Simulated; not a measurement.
## Angle-resolved view of monolayer T-SnSe2

Wanted: the bands by layer, the work function or ionisation potential, and valence spectra of monolayer T-SnSe2. Spin–orbit coupling is left out of the bands unless a step names it.

Program: an electronic-structure code. Level of theory: DFT, LDA, plane-wave PAW, default files, scalar-relativistic. Results are calculated unless marked as measured.

This is a report of a sequence of runs, with most program output left out.

### Step 1. The structure

It takes space group P-3m1 (No. 164, trigonal). Conventional cell: a = 3.811 Å, b = 3.811 Å, c = 6.136 Å, α = 90.00°, β = 90.00°, γ = 120.00°. Nearest to Sn lie 6 Se at 2.68 Å. Nearest to Se lie 3 Sn at 2.68 Å. Farther neighbours and most contacts between anions are not listed.

As a file:

```cif
data_structure
_symmetry_space_group_name_H-M 'P 1'
_symmetry_Int_Tables_number 1
_cell_length_a 3.8110
_cell_length_b 3.8110
_cell_length_c 6.1360
_cell_angle_alpha 90.000
_cell_angle_beta 90.000
_cell_angle_gamma 120.000
_cell_volume 77.18
loop_
_atom_site_label
_atom_site_type_symbol
_atom_site_fract_x
_atom_site_fract_y
_atom_site_fract_z
_atom_site_occupancy
Sn1 Sn 0.00000 0.00000 0.00000 1
Se2 Se 0.66667 0.33333 0.75100 1
Se3 Se 0.33333 0.66667 0.24900 1
```

### Step 2. The crystal that the slab is cut from

The crystal itself, as given and without relaxation, is the reference for what the surface changes.

Input file input.yaml:

```yaml
crystal:
  lattice:
    - [3.811, 0.0, 0.0]
    - [-1.9055, 3.3004228138, 0.0]
    - [0.0, 0.0, 6.136]
  atoms:
    - { symbol: Sn, position: [0.0, 0.0, 0.0] }
    - { symbol: Se, position: [0.6666666667, 0.3333333333, 0.751] }
    - { symbol: Se, position: [0.3333333333, 0.6666666667, 0.249] }
kpoints:
  mp_grid: { grid: [12, 12, 6] }
scf:
  occupations: { method: fermi_dirac, width: 0.02 }
  n_extra_bands: 12
hamiltonian:
  xc: lda
  pseudopotentials: { kind: paw }
output:
  forces: true
  stress: true
  efg: { contact_densities: true }
  dos:
    projected: true
    de: 0.05
    e_range: [-30, 12]
    nscf_kmesh: { grid: [12, 12, 8] }
```

Command:

```sh
> dft run input.yaml --threads 2 --pin off --max-ram 4096MiB --backend cpu --events-out ev --progress --plain --runs-dir out
```

The job ended after 12 s (2 threads of Arm Neoverse V2, shared host; peak memory 0.52 GiB; 24 s of CPU time).

This step gave:

```
free energy                                    : -16646.9943 eV
Fermi energy                                   : 8.148 eV
gap by band count                              : 0.5753 eV
symmetry operations                            : 12
pressure                                       : 0.7872 GPa
zero of energy                                 : Fermi level
share of occupied states in no projected shell : 0.0046 of the occupied states in the window
DOS at the Fermi level                         : 0 states/eV/cell
```

The spectra weight each projected shell by its atomic cross section (Dirac–Hartree–Slater) and angular factor, for unpolarised light with the analyser at 54.7° from the beam. Broadening, on top of any smearing of the DOS itself: a Gaussian of 0.3 eV and a Lorentzian of 0.1 eV plus 0.08 times the binding energy (full widths), Fermi edge at 300 K. Curves are cut 10 eV under the photon energy, above any shell that the free atom's threshold puts out of reach, or at the lower edge of the window: 23.1 eV at 60 eV, 23.1 eV at 900 eV, 23.1 eV at 1486.7 eV and 23.1 eV at 9251.7 eV. Dipole terms alone, which is rough above 3 keV; no background, satellites or final-state effects.

How the area divides among the shells (%):

| shell | 60 eV | 900 eV | 1486.7 eV | 9251.7 eV |
| --- | --- | --- | --- | --- |
| Sn 5s | 0.2 | 1.3 | 1.7 | 8.8 |
| Sn 5p | 0.1 | 1.2 | 1.6 | 4.3 |
| Sn 4d | 97.8 | 79.8 | 75.3 | 37.3 |
| Se 4s | 0.8 | 6.3 | 8.4 | 33.3 |
| Se 4p | 1.0 | 11.4 | 13.0 | 16.4 |

Cross sections used, in Mb an electron:

```csv
shell,60 eV,900 eV,1486.7 eV,9251.7 eV
Sn 5s,0.050,0.0015,6.1e-4,1.8e-5
Sn 5p,0.028,9.0e-4,3.7e-4,5.4e-6
Sn 4d,4.0,0.013,0.0037,1.0e-5
Se 4s,0.091,0.0026,0.0011,2.4e-5
Se 4p,0.044,0.0020,6.9e-4,4.9e-6
```

### Step 3. Relaxation

System of this step: SnSe2. The cell holds 3 atoms: 2 Se and 1 Sn. Its edges and angles: a = 3.811 Å, b = 3.811 Å, c = 18.056 Å, α = 90.0°, β = 90.0°, γ = 120.0°. It derives from SnSe2. How the cell was made: sheets cut from a layered crystal; 1 sheet. Regions: L1, 1 atom (1 Se); L2, 1 atom (1 Sn); L3, 1 atom (1 Se). Vacuum lies along c.

Levels and vacuum steps follow bond lengths, so the atoms are relaxed first. A dispersion term is on. Its parameters are those fitted for PBE, a rough choice beside LDA, which binds strongly by itself.

Input file input.yaml:

```yaml
crystal:
  lattice:
    - [3.811, 0.0, 0.0]
    - [-1.9055, 3.300422814, 0.0]
    - [0.0, 0.0, 18.055728]
  atoms:
    - { symbol: Se, position: [0.333333333, 0.666666667, 0.584619352] }
    - { symbol: Sn, position: [0.0, 0.0, 0.5] }
    - { symbol: Se, position: [0.666666667, 0.333333333, 0.415380648] }
kpoints:
  mp_grid: { grid: [6, 6, 1] }
scf:
  occupations: { method: fermi_dirac, width: 0.02 }
  n_extra_bands: 8
hamiltonian:
  xc: lda
  pseudopotentials: { kind: paw }
  dispersion: d3bj
output:
  forces: true
  write_potential: true
  volumetric_format: []
relax:
  f_tol: 0.03
  max_steps: 45
  cell: { fix: [c, alpha, beta] }
```

Wall time 7.5 s (2 threads); peak memory 0.45 GiB.

Relaxation path:

```
step  energy less that of the first step (eV)  largest force component (eV/Å)  pressure (GPa)  volume (Å³)
   1                                   0.0000                          0.2782           -0.25       227.10
   2                                   0.0840                          1.0382           -0.96       211.87
   3                                  -0.0339                          0.0545           -0.27       220.43
   4                                  -0.0366                          0.0024           -0.04       218.36
   5                                  -0.0368                          0.0002            0.00       217.90
  6*                                  -0.0358                          0.0008            0.00       217.90
```

Relaxation steps marked * repeat the geometry before them on a plane-wave basis chosen anew for their cell, so energy and pressure can jump there. Relaxation step 2 was tried and not accepted.

The run keeps the 12 symmetry operations that it works with, so distortions that break them were not tested.

```csv
cell as run,before,after,change
a (Å),3.811,3.733,-2.0 %
b (Å),3.811,3.733,-2.0 %
```

The atoms that moved most (Å, along periodic axes as changes of fractional coordinates times the final cell, across vacuum about the mean position):

| atom | dx | dy | dz | length |
| --- | --- | --- | --- | --- |
| Se1 | 0.000 | 0.000 | 0.054 | 0.054 |
| Se3 | 0.000 | 0.000 | -0.054 | 0.054 |

The relaxed structure:

```xyz
3
Lattice="3.7330 0.0000 0.0000 -1.8665 3.2328 0.0000 0.0000 0.0000 18.0557" Properties=species:S:1:pos:R:3
Se    0.0000    2.1552   10.6096
Sn    0.0000    0.0000    9.0279
Se    1.8665    1.0776    7.4461
```

This step gave:

| Property | Result |
| --- | --- |
| free energy | -16647.6431 eV |
| Fermi energy | -0.7867 eV |
| gap by band count | 0.6808 eV |
| pressure | -0.004067 GPa |
| work function, upper face | 5.704 eV |
| work function, lower face | 5.704 eV |

The relaxation ends with a largest force component of 8.0e-4 eV/Å.

### Step 4. Bands by layer

The main run: bands along the zone's path, the projected DOS and the planar potential.

Input file input.yaml:

```yaml
crystal:
  lattice:
    - [3.7329506335, 0.0, 0.0]
    - [-1.8664753168, 3.2328300797, 0.0]
    - [0.0, 0.0, 18.055728]
  atoms:
    - { symbol: Se, position: [0.3333333333, 0.6666666667, 0.5876043402] }
    - { symbol: Sn, position: [0.0, 0.0, 0.5] }
    - { symbol: Se, position: [0.6666666667, 0.3333333333, 0.4123956598] }
kpoints:
  mp_grid: { grid: [12, 12, 1] }
scf:
  occupations: { method: fermi_dirac, width: 0.02 }
  n_extra_bands: 8
hamiltonian:
  xc: lda
  pseudopotentials: { kind: paw }
output:
  forces: true
  write_potential: true
  volumetric_format: []
  efg: { contact_densities: true }
  dos:
    projected: true
    de: 0.05
    e_range: [-30, 12]
    method: { smearing: { sigma: 0.12, scheme: gaussian } }
  eigenstates:
    kpoints:
      - [0.33333333, 0.33333333, 0.0]
      - [0.31666667, 0.31666667, 0.0]
      - [0.3, 0.3, 0.0]
      - [0.28333333, 0.28333333, 0.0]
      - [0.26666667, 0.26666667, 0.0]
      - [0.25, 0.25, 0.0]
      # [... 40 more points ...]
      - [0.36666667, 0.26666667, 0.0]
      - [0.35, 0.3, 0.0]
    e_range: [-8.0, 6.0]
    unfold:
      supercell_matrix: [[1, 0, 0], [0, 1, 0], [0, 0, 1]]
      layers:
        axis: 3
        edges: [0.193844, 0.436535, 0.45769, 0.54231, 0.563465, 0.806156]
```

Wall time 8.9 s (2 threads); peak memory 0.53 GiB; 17 s of CPU time.

Numbers from this step:

| Quantity | Value |
| --- | --- |
| free energy | -16646.8580 eV |
| Fermi energy | -0.7816 eV |
| gap by band count | 0.6671 eV |
| share of occupied states in no projected shell | 0.0048 of the occupied states in the window |
| DOS at the Fermi level | 0.0015 states/eV/cell |
| work function, upper face | 5.700 eV |
| work function, lower face | 5.700 eV |

A(k,E), total over k along the path and E. Zero: Fermi level.

Ten even steps from '0' (0.0 eV⁻¹) to '9' (4.3 eV⁻¹), each cell a mean:
```
543102530233334530013333326766
001232146533344100111100220000
000000000130003332212233100000
000000000003330000000000000000
000000123200000110000000000000
113333210132023233100000000011
320000000001310000220000013333
000000000000000000002322320000
000000000000001100000001000000
000000002567975323333432200000
433333565137465411233333565344
333333334674446795200000001333
000014103500000214543100000000
000220034000000020234666641000
013012540000000002000000023310
543434200000000000310000001355
654330000000000000023100001245
000000000000000000000333332000
000000000000000000000000000000
000000133333333333100000000000
000013300000000000331000000000
012320000000000000002333221100
```
Columns: k along the path (Å⁻¹) from 0 to 2.65; rows upwards: E (eV) from -7.7 to 4.84.

A(k,E), top over k along the path and E. Zero: Fermi level.

Ten even steps from '0' (0.00 eV⁻¹) to '9' (1.45 eV⁻¹), each cell a mean:
```
432001430121212320012333324555
000232135422122100111000110000
000000000120002222111122100000
000000000002220000000000000000
000000013200000110000000000000
113333210021012122100000000011
320000000001210000220000013333
000000000000000000002221320000
000000000000101100000001000000
000000002678975334343433200000
433333565136365401233333565344
334343334563336684100000001333
000013102400000114432000000000
000220023000000020233545531000
013002330000000001000000023310
532323200000000000210000001245
443320000000000000012100000234
000000000000000000000232232000
000000000000000000000000000000
000000022222222222000000000000
000001200000000000120000000000
001110000000000000001111110000
```
Columns: k along the path (Å⁻¹) from 0 to 2.65; rows upwards: E (eV) from -7.7 to 4.84.

A(k,E), middle over k along the path and E. Zero: Fermi level.

Values in eV⁻¹, 12 rows by 16 columns, each cell a mean:
```
0.49 0.37 0.43 0.58 0.62 0.73 0.84 0.83 0.48 0.08 0.17 0.26 0.25 0.31 0.61 0.59
0.01 0.01 0.02 0.02 0.06 0.26 0.16 0.27 0.29 0.23 0.19 0.19 0.20 0.04 0.01 0.01
0.01 0.02 0.12 0.24 0.26 0.18 0.13 0.13 0.25 0.09 0.01 0.01 0.01 0.01 0.01 0.01
0.21 0.20 0.12 0.02 0.01 0.05 0.24 0.15 0.02 0.21 0.24 0.04 0.01 0.15 0.23 0.23
0.01 0.01 0.01 0.01 0.01 0.03 0.07 0.08 0.06 0.02 0.04 0.22 0.25 0.13 0.01 0.01
0.18 0.16 0.16 0.18 0.23 0.34 0.52 0.43 0.17 0.15 0.24 0.22 0.22 0.22 0.17 0.19
0.14 0.14 0.18 0.21 0.32 0.43 0.19 0.28 0.49 0.43 0.26 0.05 0.04 0.03 0.11 0.15
0.02 0.16 0.13 0.32 0.37 0.01 0.01 0.01 0.13 0.17 0.24 0.44 0.46 0.46 0.19 0.02
0.68 0.48 0.55 0.23 0.01 0.00 0.00 0.00 0.01 0.17 0.20 0.02 0.01 0.04 0.31 0.64
0.05 0.13 0.03 0.01 0.01 0.01 0.01 0.01 0.01 0.01 0.07 0.27 0.20 0.23 0.20 0.06
0.01 0.01 0.01 0.23 0.37 0.32 0.30 0.30 0.36 0.35 0.05 0.01 0.01 0.01 0.01 0.01
0.09 0.33 0.39 0.19 0.02 0.01 0.01 0.01 0.01 0.07 0.36 0.34 0.35 0.29 0.17 0.08
```
Columns: k along the path (Å⁻¹) from 0 to 2.65; rows upwards: E (eV) from -7.7 to 4.84.

Peaks of A(k,E) at the labelled points: for each region the eleven nearest the zero at most, each over 6 % of that point's highest, and the highest may be left out; weight and spread sum the levels within three half widths or 0.3 eV, so near peaks share levels. Peaks of the spectral function, the first 40 of 60 rows:

```
point  weight on  E (eV)  A (1/eV)  weight near the peak  rms spread of levels (eV)
    K      total   -4.36     12.62                     2                          0
    K      total      -4     6.536                     1                          0
    K      total    -1.4     12.28                     2                          0
    K      total    1.42     6.231                     1                          0
    K      total    4.78      12.7                     2                          0
    K        top   -4.36     3.251                 0.514                          0
    K        top      -4     2.163                 0.334                          0
    K        top    -1.4     4.199                 0.684                          0
    K        top    1.42     2.207                 0.354                          0
    K        top    4.78     3.353                 0.528                          0
    K     middle   -4.36     4.171                 0.665                          0
    K     middle      -4     0.825                 0.118                          0
    K     middle    -1.4     2.166                 0.353                          0
    K     middle    1.42     1.451                 0.233                          0
    K     middle    4.78     4.715                 0.743                          0
    Γ      total   -6.28     6.174                     1                          0
    Γ      total   -1.78     6.306                     1                          0
    Γ      total   -0.84     12.76                     2                          0
    Γ      total    -0.4     12.86                     2                          0
    Γ      total    1.34     6.399                     1                          0
    Γ      total    2.74     6.342                     1                          0
    Γ      total    4.32     12.38                     2                          0
    Γ        top   -6.28     1.662                 0.269                          0
    Γ        top   -1.78     2.016                  0.32                          0
    Γ        top   -0.84     4.032                 0.631                          0
    Γ        top    -0.4     4.538                 0.707                          0
    Γ        top    1.34     1.568                 0.245                          0
    Γ        top    2.74     1.452                 0.229                          0
    Γ        top    4.32     2.121                 0.342                          0
    Γ     middle   -6.28      2.42                 0.392                          0
    Γ     middle   -1.78     1.173                 0.186                          0
    Γ     middle   -0.84     2.359                 0.371                          0
    Γ     middle    -0.4     1.646                 0.254                          0
    Γ     middle    1.34     1.728                  0.27                          0
    Γ     middle    2.74      1.73                 0.273                          0
    Γ     middle    4.32     6.138                 0.995                          0
    M      total   -5.18     6.313                     1                          0
    M      total   -2.96     6.711                     2                      0.106
    M      total   -2.74     6.584                     2                      0.106
    M      total   -1.28     6.281                     1                          0
```

The DOS has structure finer than the step of the table below, so its rows give means over 1 eV, whole bins alone (the curve runs from -23.4 to 6.67 eV). Peaks (eV: height): total -21.5: 36.1, -12.2: 4.93, -1.3: 4.66, 4.9: 5.42; Se 4p -3.0: 2.89, -2.7: 1.80, -1.3: 4.43, -0.9: 3.56; Se 4s -12.2: 4.38; Sn 5p -3.0: 0.906, 4.1: 1.61, 4.9: 2.38, 5.3: 1.83; Sn 5s -7.7: 1.23, -6.4: 0.498, 1.5: 0.725, 2.0: 0.526.

DOS against E, zero at the Fermi level; means over each step; values in states/eV/cell:

```csv
E (eV),total,Se 4p,Se 4s,Sn 5p,Sn 5s,Sn 4d
-22,4.46,0.0141,0.0131,0.00152,2.1e-4,4.43
-21,5.54,0.0113,0.00589,0.00137,1.4e-4,5.52
-20,0,0,0,0,0,0
-19,0,0,0,0,0,0
-18,0,0,0,0,0,0
-17,0,0,0,0,0,0
-16,0,0,0,0,0,0
-15,0.00708,2.9e-4,0.00453,1.3e-4,0.00212,0
-14,0.659,0.0304,0.416,0.0701,0.141,3.2e-4
-13,1.61,0.0321,1.19,0.299,0.0787,0.00388
-12,1.73,0.0109,1.51,0.157,0.0280,0.0165
-11,0,0,0,0,0,0
-10,0,0,0,0,0,0
-9,0,0,0,0,0,0
-8,0.705,0.247,0.0462,5.0e-4,0.407,7.9e-4
-7,0.917,0.301,0.164,0.00113,0.445,6.5e-4
-6,0.378,0.140,0.105,1.3e-4,0.130,3.3e-4
-5,1.01,0.607,0.0403,0.347,3.0e-4,8.8e-4
-4,1.39,0.895,0.0570,0.405,0.0124,0.00220
-3,2.23,1.60,0.0714,0.511,0.0208,0.00242
-2,1.88,1.61,0.0255,0.206,0.0157,0.00422
-1,3.24,3.08,0.0147,0.0866,0.0126,0.0133
0,0.352,0.304,8.4e-4,0.00211,0.0342,0.00120
1,1.02,0.609,0.00672,0.0316,0.328,6.2e-4
2,0.884,0.526,0.00944,0.0308,0.292,3.2e-4
3,0.156,0.0193,0.0243,0.0985,3.8e-4,0
4,1.83,0.433,0.129,1.02,0.00973,1.2e-4
5,3.95,0.958,0.0947,1.63,0.00370,2.3e-4
6,2.46,0.262,0.0206,0.437,0.00309,6.8e-5
```

Sums over each group's atoms; a table of it gives point samples, which can step over narrow peaks. Table of DOS of the group by E, zero at the Fermi level; values in states/eV:

| E (eV) | layer 1: Se 4p | layer 3: Se 4p | layer 2: Sn 5p | layer 1: Se 4s | layer 3: Se 4s | layer 2: Sn 5s | layer 2: Sn 4d |
| --- | --- | --- | --- | --- | --- | --- | --- |
| -16 | 0 | 0 | 0 | 0 | 0 | 0 | 0 |
| -14 | 0.0172 | 0.0172 | 0.0757 | 0.225 | 0.225 | 0.158 | 2.7e-4 |
| -12 | 0.00368 | 0.00368 | 0.0874 | 0.577 | 0.577 | 0.0243 | 0.0139 |
| -10 | 0 | 0 | 0 | 0 | 0 | 0 | 0 |
| -8 | 0.0293 | 0.0293 | 2.4e-5 | 0.00247 | 0.00247 | 0.105 | 1.2e-4 |
| -6 | 0.0107 | 0.0107 | 1.7e-5 | 0.00769 | 0.00769 | 0.0170 | 6.0e-5 |
| -4 | 0.275 | 0.275 | 0.257 | 0.0234 | 0.0234 | 0.00734 | 0.00131 |
| -2 | 0.462 | 0.462 | 0.205 | 0.0114 | 0.0114 | 0.00542 | 0.00201 |
| 0 | 0.0107 | 0.0107 | 6.9e-5 | 5.4e-6 | 5.4e-6 | 6.2e-4 | 9.0e-5 |
| 2 | 0.394 | 0.394 | 0.0511 | 0.00695 | 0.00695 | 0.450 | 3.9e-4 |
| 4 | 0.312 | 0.312 | 1.45 | 0.110 | 0.110 | 0.0167 | 2.3e-4 |
| 6 | 0.174 | 0.174 | 0.557 | 0.0117 | 0.0117 | 0.00420 | 8.7e-5 |

Simulated valence spectra by photon energy, shown to 13 eV, since a deeper line would dwarf them at some energies; the 100 % can be that line's tail at the edge; this run's widths, added to any smearing of the DOS itself: Gaussian 0.45 eV, Lorentzian 0.05 eV. Table of intensity by binding energy, zero at the Fermi level; values in % of the maximum within 13 eV:

| binding energy (eV) | 40.8 eV | 400 eV | 1486.7 eV | 5950 eV |
| --- | --- | --- | --- | --- |
| -1.0 | 0.339 | 0.333 | 0.278 | 0.135 |
| -0.5 | 0.597 | 0.585 | 0.491 | 0.235 |
| 0.0 | 4.48 | 4.37 | 3.66 | 1.69 |
| 0.5 | 38.9 | 38.0 | 31.9 | 14.7 |
| 1.0 | 91.6 | 89.4 | 75.2 | 35.0 |
| 1.5 | 91.1 | 89.1 | 75.4 | 35.8 |
| 2.0 | 40.6 | 39.6 | 34.1 | 17.1 |
| 2.5 | 39.0 | 37.7 | 33.1 | 17.5 |
| 3.0 | 61.2 | 59.7 | 52.9 | 28.8 |
| 3.5 | 38.2 | 37.1 | 33.2 | 18.5 |
| 4.0 | 27.9 | 27.2 | 24.4 | 13.9 |
| 4.5 | 31.1 | 29.8 | 26.9 | 15.3 |
| 5.0 | 24.1 | 23.1 | 21.0 | 12.2 |
| 5.5 | 3.04 | 3.02 | 2.75 | 1.67 |
| 6.0 | 4.24 | 6.19 | 5.91 | 5.15 |
| 6.5 | 15.9 | 24.4 | 23.6 | 21.5 |
| 7.0 | 13.5 | 20.5 | 20.0 | 18.6 |
| 7.5 | 21.2 | 30.8 | 29.9 | 27.7 |
| 8.0 | 8.24 | 11.8 | 11.4 | 10.5 |
| 8.5 | 0.490 | 0.646 | 0.594 | 0.498 |
| 9.0 | 0.290 | 0.362 | 0.317 | 0.242 |
| 9.5 | 0.261 | 0.327 | 0.283 | 0.211 |
| 10.0 | 0.269 | 0.350 | 0.304 | 0.232 |
| 10.5 | 0.311 | 0.434 | 0.385 | 0.312 |
| 11.0 | 0.424 | 0.664 | 0.612 | 0.536 |
| 11.5 | 1.25 | 2.39 | 2.33 | 2.25 |
| 12.0 | 28.3 | 59.5 | 59.2 | 59.2 |
| 12.5 | 42.0 | 86.6 | 87.2 | 87.3 |

(Part 1 of 2 ends here.)

[Logs are printed without paths, hosts, clocks, repeated set-up lines and the standing remarks that a program may print on its own settings, such as how far it seeks lower states.]

[Hosts, paths, dates, database ids (printed as entryN), source tags and the programs' standing remarks are cut or masked in the printed files.]

[Maps of the electrostatic potential energy from the program leave out the sawtooth potential of an applied field or a dipole correction, so their vacuum need not be flat; work functions include it.]
